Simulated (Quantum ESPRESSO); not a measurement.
# Bands by layer and vacuum level of bilayer T-TaS2, part 5 of 5

Wanted: the bands by layer, the work function or ionisation potential, and valence spectra of bilayer T-TaS2. The plain 1×1 cell leaves out the charge-density wave that the real sheet forms. Spin–orbit coupling is left out of the bands unless a step names it.

Quantum ESPRESSO 7.5; DFT, PBEsol, plane waves, ultrasoft GBRV pseudopotentials, scalar-relativistic.

So far, work function, upper face (eV): step 5 (planar potential and vacuum level) 5.15.

The database entry behind the starting cell has ideal inner coordinates that were not refined, so it need not match the best structure at ambient conditions.

### 6. Bands by layer (continued)

A(k,E), top over k along the path and E. Zero: Fermi level.

Ten even steps from '_' (0.01 eV⁻¹) to '@' (2.46 eV⁻¹), each cell a mean:
```
..::....::::::==++++==::__..====--::::________......::::::..
____--****==::..________________....______::++++++==::______
__::--....--==..______________________::++%%**++++**##==..__
==--________..--::________________--++##++..________::**##==
@@++--....______--::..________::++**==..________________--@@
..==****==------====--::..::==**--..__________________..--..
______..==**++====++##@@##@@**::____________________..--..__
____________..::::::::--##==------::______________..::______
______________________--**==____..::--::....____::::________
__________________..--==..--==::____..::::------::__________
____________..::--++++::....====++==::..::::::::____________
________..::::..----..__..__..--::--++==--::::::::__________
__....::::....--==::::..__..::::::____..--------==++::......
==------::==**==::____..::..__..--::..........__..::++======
**********--..::--====##%%##++==--++--==++++++========++****
::::====--::--::..::--::....----....--::::------------==::::
..--::..::++++----::__________..------++--::------::::::--..
%%++====++==------..__________..::----::..........::::--==%%
::------::..........::::::::::..__....::::____________..--::
________________......______......______..::..____..::::____
______________________........______________::----::________
____________________________________________________________
```
Columns: k along the path (Å⁻¹) from 0 to 2.99; rows upwards: E (eV) from -7.7 to 3.86.

A(k,E), middle over k along the path and E. Zero: Fermi level.

Values in eV⁻¹, 12 rows by 16 columns, each cell a mean:
```
0.24 0.43 0.60 0.59 0.76 0.63 0.20 0.43 0.64 0.42 0.12 0.17 0.33 0.42 0.37 0.24
0.24 0.21 0.20 0.37 0.19 0.05 0.04 0.04 0.07 0.22 0.53 0.43 0.16 0.28 0.58 0.26
0.96 0.54 0.30 0.28 0.50 0.46 0.15 0.31 0.81 0.74 0.23 0.03 0.02 0.03 0.10 0.86
0.09 0.45 0.73 0.78 0.90 1.18 1.35 1.27 0.52 0.08 0.04 0.03 0.02 0.07 0.42 0.16
0.02 0.03 0.05 0.09 0.12 0.26 1.53 0.75 0.39 0.53 0.41 0.27 0.22 0.50 0.14 0.02
0.03 0.04 0.08 0.38 0.73 1.41 0.61 1.24 1.10 0.71 0.56 0.81 0.86 0.16 0.04 0.03
0.24 0.49 0.72 0.74 1.12 0.74 0.23 0.41 0.95 0.92 1.21 0.91 0.95 0.96 0.49 0.25
1.19 1.06 1.07 1.27 0.95 0.63 1.00 0.75 0.88 1.02 0.80 0.95 0.71 1.11 1.22 1.15
0.83 1.39 1.15 0.87 0.68 0.66 0.50 0.63 0.57 0.77 0.69 0.78 0.96 0.86 1.23 0.88
1.94 0.89 1.28 0.98 0.43 0.17 0.07 0.11 0.31 0.62 0.98 0.80 0.83 0.86 0.88 1.89
0.51 0.85 0.33 0.29 0.43 0.40 0.31 0.36 0.41 0.43 0.53 0.64 0.27 0.44 0.82 0.54
0.04 0.04 0.03 0.02 0.03 0.09 0.24 0.16 0.04 0.02 0.03 0.19 0.56 0.41 0.08 0.04
```
Columns: k along the path (Å⁻¹) from 0 to 2.99; rows upwards: E (eV) from -7.7 to 3.86.

Peaks of A(k,E) at the labelled points: for each region the eleven nearest the zero at most, each over 6 % of that point's highest, and the highest may be left out; weight and spread sum the levels within three half widths or 0.3 eV, so near peaks share levels. Peaks of the spectral function, the first 40 of 75 rows:

```csv
point,weight on,E (eV),A (1/eV),weight near the peak,rms spread of levels (eV)
K,total,-5.62,10.27,3,0.011
K,total,-5.3,8.967,3,0.048
K,total,-4.04,6.8,2,0
K,total,-3.58,6.917,2,0.006
K,total,-3.08,6.719,2,0
K,total,1.5,9.018,5,0.134
K,total,1.72,8.479,5,0.152
K,top,-5.62,2.203,0.592,0.009
K,top,-5.3,3.517,1.111,0.032
K,top,-4.04,1.884,0.536,0
K,top,-3.58,3.207,0.967,0.006
K,top,-3.08,1.51,0.428,0
K,top,1.5,3.602,1.973,0.131
K,top,1.72,3.403,2.016,0.152
K,middle,-5.62,5.865,1.816,0.011
K,middle,-5.22,2.766,0.778,0.021
K,middle,-4.04,3.032,0.929,0
K,middle,-3.58,0.504,0.066,0.006
K,middle,-3.08,3.699,1.145,0
K,middle,1.48,1.836,1.054,0.14
K,middle,1.72,1.674,0.967,0.155
Γ,total,-6.84,3.229,1,0
Γ,total,-5.96,3.253,1,0
Γ,total,-3.8,12.43,4,0.019
Γ,total,-3.22,3.599,1,0
Γ,total,-1.9,3.346,1,0
Γ,total,-0.66,9.269,4,0.066
Γ,total,-0.58,9.315,4,0.066
Γ,total,0.18,14.94,5,0.033
Γ,total,0.8,3.66,1,0
Γ,top,-6.84,1.011,0.312,0
Γ,top,-5.96,1.275,0.394,0
Γ,top,-3.8,4.355,1.403,0.019
Γ,top,-3.22,1.137,0.312,0
Γ,top,-1.9,1.075,0.321,0
Γ,top,-0.58,2.538,1.067,0.066
Γ,top,0.18,5.869,1.964,0.031
Γ,top,0.8,1.021,0.264,0
Γ,middle,-6.84,1.208,0.376,0
Γ,middle,-5.96,0.702,0.212,0
```

States with weight above 0.08 nearest the zero at K of the zone, within the window kept, -7.0 to 3.9 eV (levels that the program groups as degenerate share a row):

```csv
E (eV),"weight, total","weight, top","weight, middle"
-5.31,2.00,0.98,0.03
-5.21,1.00,0.13,0.74
-4.05,2.00,0.54,0.93
-3.59,1.00,0.48,0.03
-3.58,1.00,0.48,0.04
-3.08,2.00,0.43,1.15
1.38,1.00,0.34,0.32
1.50,2.00,0.82,0.35
1.72,2.00,0.81,0.38
1.90,1.00,0.39,0.23
```

States with weight above 0.08 nearest the zero at Γ of the zone, within the window kept, -7.0 to 3.9 eV (levels that the program groups as degenerate share a row):

```csv
E (eV),"weight, total","weight, top","weight, middle"
-3.82,2.00,0.69,0.62
-3.79,2.00,0.71,0.58
-3.23,1.00,0.31,0.38
-1.89,1.00,0.32,0.36
-0.69,2.00,0.52,0.95
-0.56,2.00,0.54,0.91
0.16,2.00,0.82,0.37
0.18,2.00,0.80,0.41
0.25,1.00,0.35,0.30
0.81,1.00,0.26,0.47
```

States with weight above 0.08 nearest the zero at M of the zone, within the window kept, -7.0 to 3.9 eV (levels that the program groups as degenerate share a row):

```csv
E (eV),"weight, total","weight, top","weight, middle"
-2.85,1.00,0.26,0.47
-2.72,1.00,0.34,0.33
-1.99,1.00,0.30,0.41
-1.76,1.00,0.27,0.45
-1.34,1.00,0.36,0.28
-0.98,1.00,0.33,0.34
2.69,1.00,0.47,0.06
2.70,1.00,0.47,0.06
3.25,1.00,0.42,0.17
3.31,1.00,0.43,0.13
```

### 7. Summary of results

| Item | Value |
| --- | --- |
| work function | 5.15 eV |

**Reading.** The Fermi level of bilayer T-TaS2 lies 5.15 eV below the vacuum. The run has no spin polarisation and ends without a clear gap; magnetic or distorted states weren't searched for. This material forms a charge-density wave below an ordering temperature, which the 1×1 cell can't hold. The k-mesh is coarse for a metal, so the DOS at the Fermi level and fine peaks carry mesh artefacts. The in-plane lattice is the parent's, not this functional's own. Small or evenly spaced maxima in the DOS and spectra can be ripples of the k-mesh. Spin–orbit coupling is left out, which matters for the heavy atoms here.

Measured cost of this study's runs, whether or not they are used above (TaS2, cutoff 544.2 eV), on shared hosts:

| program | run | level | atoms | k-mesh | hardware | wall time |
| --- | --- | --- | --- | --- | --- | --- |
| Quantum ESPRESSO's pw.x | SCF | PBEsol | 3 | 8×8×8 | 4 MPI ranks of Intel Xeon 6975P-C (Granite Rapids) | 14 s |
| Quantum ESPRESSO's pw.x | relaxation of atoms | PBEsol+D3(BJ) | 6 | 6×6×1 | 4 MPI ranks of Intel Xeon 6975P-C (Granite Rapids) | 2.5 min |
| Quantum ESPRESSO's pw.x | SCF | PBEsol | 6 | 12×12×1 | 4 MPI ranks of Intel Xeon 6975P-C (Granite Rapids) | 26 s |
| Quantum ESPRESSO's pp.x and average.x | post-processing | PBEsol | 6 | 12×12×1 | 1 thread of Intel Xeon 6975P-C (Granite Rapids) | 3.1 s |
| Quantum ESPRESSO's pw.x | bands at fixed density | PBEsol | 6 | – | 4 MPI ranks of Intel Xeon 6975P-C (Granite Rapids) | 28 s |

Each time is that of one step. Some steps read the files of earlier runs, which need not all be listed here.

[Logs are printed without paths, hosts, clocks, repeated set-up lines and the standing remarks that a program may print on its own settings, such as how far it seeks lower states.]

[Hosts, paths, dates, database ids (printed as entryN), source tags and the programs' standing remarks are cut or masked in the printed files.]

[Maps of the electrostatic potential energy from the unnamed code leave out the sawtooth potential of an applied field or a dipole correction, so their vacuum need not be flat; work functions include it.]
